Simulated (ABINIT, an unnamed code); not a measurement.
# PbS (Galena): G0W0 with ABINIT, start to end, part 2 of 3

Wanted: ground state, empty states, screening and self-energy for PbS (Galena).

ABINIT 10.8.3; PBE and many-body steps on it, plane waves. Known limits of the many-body steps: not at the basis limit; model gap, bands may invert with spin-orbit coupling; mesh may overstate the screening; no spin-orbit coupling.

So far. Step 2 (Ground state): The gap is direct, at (0.500, 0.000, 0.000).

The database entry behind the starting cell differs from later determinations by our own check (about 0.1 % short), so it need not match the best structure at ambient conditions.

### 3. Bands along the symmetry lines

Level of this step: DFT, PBE, plane waves, norm-conserving pseudopotentials (ABINIT).

Levels along a band path, at the cheap level, show where the edges lie and whether the meshes to come will hold them.

run.abi

```
acell 3*1.0 Angstrom
rprim 
  0.000000000000 2.965750000000 2.965750000000
  2.965750000000 -0.000000000000 2.965750000000
  2.965750000000 2.965750000000 0.000000000000
ntypat 2
znucl 82 16
natom 2
typat 1 2
xred 
  0.000000000000 0.000000000000 0.000000000000
  0.500000000000 0.500000000000 0.500000000000
pp_dirpath "pseudos"
pseudos "Pb.upf, S.upf"
ecut 32
iscf -2
irdden 1
kptopt 0
nkpt 50
kpt 
  0.00000000 0.00000000 0.00000000
  0.06250000 0.00000000 0.06250000
  0.12500000 0.00000000 0.12500000
  0.18750000 0.00000000 0.18750000
  0.25000000 0.00000000 0.25000000
  0.31250000 0.00000000 0.31250000
  0.37500000 0.00000000 0.37500000
  0.43750000 0.00000000 0.43750000
  0.50000000 0.00000000 0.50000000
  0.51562500 0.03125000 0.51562500
  0.53125000 0.06250000 0.53125000
  0.54687500 0.09375000 0.54687500
  0.56250000 0.12500000 0.56250000
  0.57812500 0.15625000 0.57812500
  0.59375000 0.18750000 0.59375000
  0.60937500 0.21875000 0.60937500
  0.62500000 0.25000000 0.62500000
  0.37500000 0.37500000 0.75000000
  0.32812500 0.32812500 0.65625000
  0.28125000 0.28125000 0.56250000
  0.23437500 0.23437500 0.46875000
  0.18750000 0.18750000 0.37500000
  0.14062500 0.14062500 0.28125000
  0.09375000 0.09375000 0.18750000
  0.04687500 0.04687500 0.09375000
  0.00000000 0.00000000 0.00000000
  0.06250000 0.06250000 0.06250000
  0.12500000 0.12500000 0.12500000
  0.18750000 0.18750000 0.18750000
  0.25000000 0.25000000 0.25000000
  0.31250000 0.31250000 0.31250000
  0.37500000 0.37500000 0.37500000
  0.43750000 0.43750000 0.43750000
  0.50000000 0.50000000 0.50000000
  0.50000000 0.46875000 0.53125000
  0.50000000 0.43750000 0.56250000
  0.50000000 0.40625000 0.59375000
  0.50000000 0.37500000 0.62500000
  0.50000000 0.34375000 0.65625000
  0.50000000 0.31250000 0.68750000
  0.50000000 0.28125000 0.71875000
  0.50000000 0.25000000 0.75000000
  0.50000000 0.21875000 0.71875000
  0.50000000 0.18750000 0.68750000
  0.50000000 0.15625000 0.65625000
  0.50000000 0.12500000 0.62500000
  0.50000000 0.09375000 0.59375000
  0.50000000 0.06250000 0.56250000
  0.50000000 0.03125000 0.53125000
  0.50000000 0.00000000 0.50000000
istwfk *1
nband 21
nbdbuf 2
tolwfr 1e-08
nstep 40
prtwf 0
prtvol 0
indata_prefix "in"
outdata_prefix "out"
tmpdata_prefix "tmp"
```

Run with:

```
> OMP_NUM_THREADS=1 mpirun -n 8 abinit run.abi > log
```

Numbers of over 12 decimals in the logs are rounded to 6 here.

The log of the run:

```text
.Version 10.8.3 of ABINIT. v10.8.2 released Aug 2026.

 Symmetries : space group Fm -3 m (#225); Bravais cF (face-center cubic)
[... echo of the input left out ...]
== DATASET  1 ==================================================================
-   mpi_nproc: 8, omp_nthreads: 1 (-1 if OMP is not activated)

--- !DatasetInfo
iteration_state: {dtset: 1, }
dimensions: {natom: 2, nkpt: 50, mband: 21, nsppol: 1, nspinor: 1, nspden: 1, mpw: 3071, }
cutoff_energies: {ecut:  32.0, pawecutdg:  -1.0, }
electrons: {nelect:   2.80000000E+01, charge:   0.00000000E+00, occopt:   1.00000000E+00, tsmear:   1.00000000E-02, }

 Real(R)+Recip(G) space primitive vectors, cartesian coordinates (Bohr,Bohr^-1):
 R(1)=  0.0000000  5.6044553  5.6044553  G(1)= -0.0892147  0.0892147  0.0892147
 R(2)=  5.6044553  0.0000000  5.6044553  G(2)=  0.0892147 -0.0892147  0.0892147
 R(3)=  5.6044553  5.6044553  0.0000000  G(3)=  0.0892147  0.0892147 -0.0892147
 Unit cell volume ucvol=  3.5207097E+02 bohr^3
 Angles (23,13,12)=  6.00000000E+01  6.00000000E+01  6.00000000E+01 degrees

 getcut: wavevector=  0.0000  0.0000  0.0000  ngfft=  45  45  45
         ecut(hartree)=     32.000   => boxcut(ratio)=   2.18004

--- Pseudopotential description ------------------------------------------------
- Pb Generated using ONCVPSP code by D. R. Hamann
- 82.00000  22.00000  220131                  znucl, zion, pspdat
12 -101130 3 -1 1692                          pspcod,pspxc,lmax,lloc,mmax
     nproj     2     2     2     1
  pspatm : epsatm=   27.21822286
         --- l  ekb(1:nproj) -->
             0   15.655587    1.914583
             1    7.187683    1.168328
             2    3.424574    0.432546
             3    9.337611
 pspatm: atomic psp has been read  and splines computed

- S Generated using ONCVPSP code by D. R. Hamann
- 16.00000   6.00000  220131                  znucl, zion, pspdat
12 -101130 2 -1 1148                          pspcod,pspxc,lmax,lloc,mmax
     nproj     2     2     2     0
  pspatm : epsatm=    9.04179067
         --- l  ekb(1:nproj) -->
[...]
pspatm: atomic psp has been read  and splines computed

--------------------------------------------------------------------------------

================================================================================
 prteigrs : about to open file out_EIG
 Non-SCF case, kpt    1 (  0.00000  0.00000  0.00000), residuals and eigenvalues=
  6.04E-09  2.03E-09  5.90E-09  8.93E-09  2.60E-09  3.31E-09  8.37E-09  3.12E-09
  5.16E-09  5.40E-09  1.96E-09  2.05E-09  2.42E-09  4.23E-09  7.79E-09  3.12E-09
  6.24E-09  5.78E-09  2.81E-09  5.30E-08  4.39E-05
 -4.8733E+00 -2.7309E+00 -2.7309E+00 -2.7309E+00 -3.5750E-01 -3.5750E-01
 -3.5750E-01 -3.5691E-01 -3.5691E-01 -2.3845E-01  3.9507E-02  1.8133E-01
  1.8133E-01  1.8133E-01  4.5279E-01  4.5279E-01  4.5279E-01  5.0769E-01
[...]
Non-SCF case, kpt    3 (  0.12500  0.00000  0.12500), residuals and eigenvalues=
[...]
6.15E-09  7.06E-09  5.70E-09  2.82E-06  1.65E-04
[...]
Non-SCF case, kpt   49 (  0.50000  0.03125  0.53125), residuals and eigenvalues=
[...]
Non-SCF case, kpt   50 (  0.50000  0.00000  0.50000), residuals and eigenvalues=
[...]
-3.5596E-01 -3.5527E-01 -3.5527E-01 -1.7711E-01 -3.1151E-03  7.0275E-02
  1.3474E-01  1.3474E-01  4.0303E-01  4.6601E-01  4.7002E-01  4.7002E-01
[...]
--- !ResultsGS
iteration_state: {dtset: 1, }
comment   : Summary of ground state results
lattice_vectors:
- [  0.0000000,   5.6044553,   5.6044553, ]
- [  5.6044553,  -0.0000000,   5.6044553, ]
- [  5.6044553,   5.6044553,   0.0000000, ]
lattice_lengths: [   7.92590,    7.92590,    7.92590, ]
lattice_angles: [ 60.000,  60.000,  60.000, ] # degrees, (23, 13, 12)
lattice_volume:   3.5207097E+02
convergence: {deltae:  0.000E+00, res2:  0.000E+00, residm:  9.984E-09, diffor:  0.000E+00, }
etotal    :  -2.20828640E+02
entropy   :   0.00000000E+00
fermie    :   2.61321931E-01
cartesian_stress_tensor: null
pressure_GPa: null
xred      :
- [  0.0000E+00,   0.0000E+00,   0.0000E+00, Pb]
- [  5.0000E-01,   5.0000E-01,   5.0000E-01,  S]
cartesian_forces: null
force_length_stats: {min: null, max: null, mean: null, }

 Integrated electronic density in atomic spheres:
 ------------------------------------------------
 Atom  Sphere_radius  Integrated_density
[...]
================================================================================

 ----iterations are completed or convergence reached----

 Mean square residual over all n,k,spin=   49.333E-10; max=  99.836E-10
 reduced coordinates (array xred) for    2 atoms
       0.000000000000      0.000000000000      0.000000000000
       0.500000000000      0.500000000000      0.500000000000

 cartesian coordinates (angstrom) at end:
    1      0.000000     0.000000     0.000000
    2      2.965750     2.965750     2.965750
 length scales=  1.889726125908  1.889726125908  1.889726125908 bohr
              =  1.000000000000  1.000000000000  1.000000000000 angstroms
 prteigrs : about to open file out_EIG
 Eigenvalues (hartree) for nkpt=  50  k points:
 kpt#   1, nband= 21, wtk=  1.00000, kpt=  0.0000  0.0000  0.0000 (reduced coord)
[...]
kpt#   2, nband= 21, wtk=  1.00000, kpt=  0.0625  0.0000  0.0625 (reduced coord)
[...]
kpt#   3, nband= 21, wtk=  1.00000, kpt=  0.1250  0.0000  0.1250 (reduced coord)
[...]
kpt#  49, nband= 21, wtk=  1.00000, kpt=  0.5000  0.0313  0.5313 (reduced coord)
[...]
0.46530    0.47167    0.66981    0.69970    0.70582
 kpt#  50, nband= 21, wtk=  1.00000, kpt=  0.5000  0.0000  0.5000 (reduced coord)
  -4.87325   -2.73092   -2.73092   -2.73092   -0.36257   -0.35843   -0.35596   -0.35527
  -0.35527   -0.17711   -0.00312    0.07028    0.13474    0.13474    0.40303    0.46601
   0.47002    0.47002    0.66709    0.70583    0.70587

== END DATASET(S) ==============================================================
================================================================================

 -outvars: echo values of variables after computation  --------
            nband          21
             nkpt          50
          spgroup         225
 [... the other variables as echoed above ...]

 Calculation completed.
```

This step gave:

* gap: 0.3622 eV
* k of the valence top: 0.5, 0.5, 0.5
* k of the conduction bottom: 0.5, 0.5, 0.5
* least direct gap: 0.3622 eV

The gap is 0.362 eV, as in the run before at this level.

The electronic bands at the labelled points (eV, zero at the top of the highest filled band):

| point | band 11 | band 12 | band 13 | band 14 | band 15 | band 16 | band 17 | band 18 |
| --- | --- | --- | --- | --- | --- | --- | --- | --- |
| Γ | -6.04 | -2.18 | -2.18 | -2.18 | 5.21 | 5.21 | 5.21 | 6.70 |
| halfway | -7.22 | -2.84 | -2.84 | -1.73 | 2.43 | 4.73 | 4.91 | 4.91 |
| X | -7.20 | -5.20 | -3.44 | -3.44 | 3.86 | 5.57 | 5.68 | 5.68 |
| halfway | -7.46 | -5.09 | -3.31 | -3.16 | 3.89 | 5.18 | 5.42 | 5.57 |
| U | -7.98 | -4.78 | -2.94 | -2.49 | 3.32 | 4.12 | 5.05 | 6.22 |
| jump to K | -7.98 | -4.78 | -2.94 | -2.49 | 3.32 | 4.12 | 5.05 | 6.22 |
| halfway | -7.71 | -3.11 | -1.71 | -0.59 | 1.47 | 2.51 | 4.14 | 7.57 |
| Γ | -6.04 | -2.18 | -2.18 | -2.18 | 5.21 | 5.21 | 5.21 | 6.70 |
| halfway | -7.46 | -2.02 | -2.02 | -1.17 | 2.35 | 3.21 | 3.21 | 6.86 |
| L | -8.84 | -1.79 | -1.79 | 0.00 | 0.36 | 1.96 | 1.96 | 8.66 |
| halfway | -8.48 | -3.44 | -3.02 | -0.99 | 1.55 | 3.40 | 4.02 | 7.99 |
| W | -7.94 | -4.43 | -4.43 | -1.03 | 2.19 | 4.66 | 4.66 | 8.15 |
| halfway | -7.61 | -4.99 | -3.77 | -2.41 | 3.99 | 4.09 | 5.29 | 6.37 |
| X | -7.20 | -5.20 | -3.44 | -3.44 | 3.86 | 5.57 | 5.68 | 5.68 |

The electronic bands as a text plot (rows in eV, shown from -8.0 to 6.4 only):

```
    6.1 |  ++            ++                                   ++
    5.5 |+   +    +++++++             ++                     ++++
    4.9 | ++++++++      ++++       +++  +                ++++ ++
    4.3 | +     +++      ++ +++++++  +   ++           +++  ++++
    3.7 |       ++ +++++++         ++      +         +++       ++
    3.1 |  ++             ++     ++        ++       ++      +
    2.5 |     ++           ++++++++         ++++  +++     ++
    1.9 |    +              ++               ++ ++++   +++
    1.3 |                     +++              +     ++
    0.7 |                                       + +++
    0.1 |                                       *+
   -0.5 |                     ***              *  ***
   -1.1 |  ***              **   **         ***      *******
   -1.7 | *   **           *  ********   *** *******        *
   -2.3 |*****            ****     **********       **       *
   -2.9 |     ****     ****     ***                  **       **
   -3.5 |         *******     **                      **     ****
   -4.1 |         *         **                         *** **
   -4.7 |          **    ***                              ****
   -5.3 |            ****                                     ***
   -5.9 |**                           ***
   -6.5 |  **                      ***   **
   -7.1 |    ***** ****          **        *                   **
   -7.7 |         *    ****     *           ***          ******
         Γ           X  U|K            Γ         L        W     X
```

### 4. Empty states on the mesh, 6×6×6 mesh, 357 bands

The sums over transitions need many empty states on a uniform mesh; this step solves for them.

run.abi

```
acell 3*1.0 Angstrom
rprim 
  0.000000000000 2.965750000000 2.965750000000
  2.965750000000 -0.000000000000 2.965750000000
  2.965750000000 2.965750000000 0.000000000000
ntypat 2
znucl 82 16
natom 2
typat 1 2
xred 
  0.000000000000 0.000000000000 0.000000000000
  0.500000000000 0.500000000000 0.500000000000
pp_dirpath "pseudos"
pseudos "Pb.upf, S.upf"
ecut 32
ngkpt 6 6 6
nshiftk 1
shiftk 0 0 0
kptopt 1
chksymbreak 0
irdden 1
istwfk *1
nband 357
prtvol 0
optdriver 6
gwr_task "HDIAGO"
paral_kgb 0
occopt 1
indata_prefix "in"
outdata_prefix "out"
tmpdata_prefix "tmp"
```

The log of the run:

```text
[banner, memory and clock lines left out]
.Version 10.8.3 of ABINIT. v10.8.2 released Aug 2026.

 Symmetries : space group Fm -3 m (#225); Bravais cF (face-center cubic)
[... echo of the input left out ...]
== DATASET  1 ==================================================================
-   mpi_nproc: 8, omp_nthreads: 1 (-1 if OMP is not activated)

--- !DatasetInfo
iteration_state: {dtset: 1, }
dimensions: {natom: 2, nkpt: 16, mband: 357, nsppol: 1, nspinor: 1, nspden: 1, mpw: 3071, }
cutoff_energies: {ecut:  32.0, pawecutdg:  -1.0, }
electrons: {nelect:   2.80000000E+01, charge:   0.00000000E+00, occopt:   1.00000000E+00, tsmear:   1.00000000E-02, }

.Using double precision arithmetic; gwpc =  8

- Reading GS density from: in_DEN

--- Pseudopotential description ------------------------------------------------
- Pb Generated using ONCVPSP code by D. R. Hamann
- 82.00000  22.00000  220131                  znucl, zion, pspdat
12 -101130 3 -1 1692                          pspcod,pspxc,lmax,lloc,mmax
     nproj     2     2     2     1
  pspatm : epsatm=   27.21822286
         --- l  ekb(1:nproj) -->
             0   15.655587    1.914583
             1    7.187683    1.168328
             2    3.424574    0.432546
             3    9.337611
 pspatm: atomic psp has been read  and splines computed

- S Generated using ONCVPSP code by D. R. Hamann
- 16.00000   6.00000  220131                  znucl, zion, pspdat
12 -101130 2 -1 1148                          pspcod,pspxc,lmax,lloc,mmax
     nproj     2     2     2     0
  pspatm : epsatm=    9.04179067
         --- l  ekb(1:nproj) -->
             0    6.774234    0.542270
             1    3.022426    0.737017
             2   -5.033160   -1.531047
 pspatm: atomic psp has been read  and splines computed

   1.01528038E+03                                ecore*ucvol(ha*bohr**3)

 Total charge density [el/Bohr^3]
)     Maximum=    2.2509E+00  at reduced coord.    0.0667    0.9111    0.9778
)     Minimum=    2.8486E-03  at reduced coord.    0.2444    0.2444    0.2444
   Integrated=    2.8000E+01

 === KS gaps after direct diagonalization ===
 Direct band gap semiconductor
 Fundamental gap:     0.362 (eV)
   VBM:     7.111 (eV) at k: [ 5.0000E-01,  0.0000E+00,  0.0000E+00]
   CBM:     7.473 (eV) at k: [ 5.0000E-01,  0.0000E+00,  0.0000E+00]
 Direct gap:         0.362 (eV) at k: [ 5.0000E-01,  0.0000E+00,  0.0000E+00]

== END DATASET(S) ==============================================================

 -outvars: echo values of variables after computation  --------
           etotal      0.0000000000E+00
            nband         357
             nkpt          16
          spgroup         225
 [... the other variables as echoed above ...]

 Calculation completed.
```

Numbers from this step:

| Quantity | Value |
| --- | --- |
| gap | 0.3621 eV |
| k of the valence top | 0.5, 0, 0 |
| k of the conduction bottom | 0.5, 0, 0 |
| least direct gap | 0.3621 eV |
| k points computed | 16 |
| lowest point of the top converged band, above the valence top | 187.0895 eV |

On this mesh the gap is 0.362 eV.

### 5. Screening, 6×6×6 mesh, 349 bands, screening to 272.1 eV

The RPA dielectric matrix is built and inverted for each q.

This step: RPA screening on PBE, plane waves, norm-conserving pseudopotentials.

run.abi, as its differences from that of step 4:

```diff
@@ -20,10 +20,11 @@
 chksymbreak 0
-irdden 1
 istwfk *1
-nband 357
-prtvol 0
-optdriver 6
-gwr_task "HDIAGO"
-paral_kgb 0
 occopt 1
+irdwfk 1
+optdriver 3
+nband 349
+ecuteps 10
+inclvkb 2
+awtr 1
+symchi 1
 indata_prefix "in"
```

The log of the run:

```text
.Version 10.8.3 of ABINIT. v10.8.2 released Aug 2026.

 Symmetries : space group Fm -3 m (#225); Bravais cF (face-center cubic)
[... echo of the input left out ...]
== DATASET  1 ==================================================================
-   mpi_nproc: 8, omp_nthreads: 1 (-1 if OMP is not activated)

--- !DatasetInfo
iteration_state: {dtset: 1, }
dimensions: {natom: 2, nkpt: 16, mband: 349, nsppol: 1, nspinor: 1, nspden: 1, mpw: 3071, }
cutoff_energies: {ecut:  32.0, pawecutdg:  -1.0, }
electrons: {nelect:   2.80000000E+01, charge:   0.00000000E+00, occopt:   1.00000000E+00, tsmear:   1.00000000E-02, }

 SCREENING: Calculation of the susceptibility and dielectric matrices

 Based on a program developped by R.W. Godby, V. Olevano, G. Onida, and L. Reining.
 Incorporated in ABINIT by V. Olevano, G.-M. Rignanese, and M. Torrent.
.Using double precision arithmetic ; gwpc =  8

[... cell and pseudopotentials left out ...]
--------------------------------------------------------------------------------

 ==== K-mesh for the wavefunctions ====
 Number of points in the irreducible wedge :    16
[... list of points left out ...]
 Together with 48 symmetry operations and time-reversal symmetry
 yields   216 points in the full Brillouin Zone.

 ==== Q-mesh for the screening function ====
 Number of points in the irreducible wedge :    16
[... list of points left out ...]
 Together with 48 symmetry operations and time-reversal symmetry
 yields   216 points in the full Brillouin Zone.

 setmesh: FFT mesh size selected  =    32x   32x   32
          total number of points  =        32768

 vcoul_init : cutoff-mode = AUXILIARY_FUNCTION
 q-points for optical limit:   1
     1)      0.000010    0.000020    0.000030

- screening: taking advantage of time-reversal symmetry
- Maximum band index for partially occupied states nbvw = 14
- Remaining bands to be divided among processors   nbcw = 335
- Number of bands treated by each node ~41

 Number of electrons calculated from density =   28.0000; Expected =   28.0000
 average of density, n =  0.079529
 r_s =    1.4425
 omega_plasma =   27.2032 [eV]

 calculating chi0 at frequencies [eV] :
  1    0.000000E+00    0.000000E+00
  2    0.000000E+00    2.720317E+01

--------------------------------------------------------------------------------
  q-point number  1        q = ( 0.000000, 0.000000, 0.000000) [r.l.u.]
--------------------------------------------------------------------------------
[... chi0 elements left out ...]
 For q-point:  0.000010 0.000020 0.000030
  dielectric constant =  31.0672
  dielectric constant without local fields =  33.1174

  Average fulfillment of the sum rule on Im[epsilon] for q-point    1 :     93.35  [%]
[... wings left out ...]
  q-point number  2        q = ( 0.166667, 0.000000, 0.000000) [r.l.u.]
--------------------------------------------------------------------------------
[... chi0 elements left out ...]
  Average fulfillment of the sum rule on Im[epsilon] for q-point    2 :     98.46  [%]

 [... 14 further q-points ...]
```

This step gave:

```
ε∞ with local fields, on this mesh, along the program's q direction : 31.07
the same without local fields                                       : 33.12
plasma frequency                                                    : 27.20 eV
plane waves in the screening matrix                                 : 531
```

Local fields lower ε∞ by 6 %.

(Continued in part 3 of 3.)

[Paths, hosts, dates, memory and timing lines, banners, echoed tables and standing remarks are left out of the program output.]

[Logs are printed without paths, hosts, clocks, repeated set-up lines and the standing remarks that a program may print on its own settings, such as how far it seeks lower states.]

[Runs of the session that timed out or met a known fault of the program may be left out.]

[Hosts, paths, dates, database ids (printed as entryN), source tags and the programs' standing remarks are cut or masked in the printed files.]

[G0W0 gaps are taken among the corrected bands and points alone; a level outside them can change the order at an edge.]

[Where the unnamed code stands beside ABINIT at settings called matched, ABINIT's density can come from a denser mesh and the files from another edition; pairs whose starting gaps differed by over 0.03 eV were left out, so agreement reads better than it is.]
